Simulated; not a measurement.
Entries from a set of simulations; values are calculated unless marked as measured. Some values are withheld and marked by numbers in brackets.

## Monolayer Fe3Se4: surface electronic structure

The cell holds 7 atoms: 4 Se and 3 Fe. Its edges and angles: a = 3.511 Å, b = 3.511 Å, c = 23.441 Å, α = 90.0°, β = 90.0°, γ = 120.0°. It derives from Fe3Se4. How the cell was made: sheets cut from a layered crystal; 1 sheet.; then relaxed. Regions: L1, 1 atom (1 Se); L2, 1 atom (1 Fe); L3, 1 atom (1 Se); mid, 1 atom (1 Fe); rest, 3 atoms (2 Se and 1 Fe). Vacuum lies along c.

```xyz
7
Lattice="3.5114 0.0000 0.0000 -1.7557 3.0410 0.0000 0.0000 0.0000 23.4406" Properties=species:S:1:pos:R:3
Se    0.0000    2.0273   15.3718
Fe    0.0000    0.0000   14.1447
Se    1.7557    1.0137   12.9202
Fe    0.0000    0.0000   11.7203
Se    0.0000    2.0273   10.5204
Fe    0.0000    0.0000    9.2959
Se    1.7557    1.0137    8.0688
```

```yaml
method: DFT, LDA, plane-wave PAW, default files, scalar-relativistic
program: unnamed code
settings_of_one_run: cutoff 420 eV, 12×12×1 k-mesh, Fermi-Dirac occupations, smearing width 0.05 eV, collinear spin, photon energies (21.2, 100, 400, 1486.7, 5414.7) eV, gaussian fwhm 0.3 eV, lorentzian fwhm at zero 0.1 eV, sample temperature 20 K, light linear, emission gaussian fwhm 0.2 eV, emission angle 75 deg from the normal, DOS method Gaussian, spectral half width 0.15 eV, supercell matrix ([1, 0, 0], [0, 1, 0], [0, 0, 1]), paw, PAW set soft 2, starting moments 0 3 0 3 0 3 0 μB
cost: 5 runs, 3.7 min in all on 4 threads of Intel Xeon at 2.70GHz, shared host (the runs of this entry)
work_function: [1]
fe_3d_centre_of_the_filled_part_above_minus_10_ev_from_the_plotted_curve_middle: -2.09 eV
```

Q: Give the missing entries.

[1] work function (Fe3Se4): 5.57 eV. The Fermi level of monolayer Fe3Se4 lies 5.57 eV below the vacuum.

[Logs are printed without paths, hosts, clocks, repeated set-up lines and the standing remarks that a program may print on its own settings, such as how far it seeks lower states.]

[Hosts, paths, dates, database ids (printed as entryN), source tags and the programs' standing remarks are cut or masked in the printed files.]

[Maps of the electrostatic potential energy from the program leave out the sawtooth potential of an applied field or a dipole correction, so their vacuum need not be flat; work functions include it.]
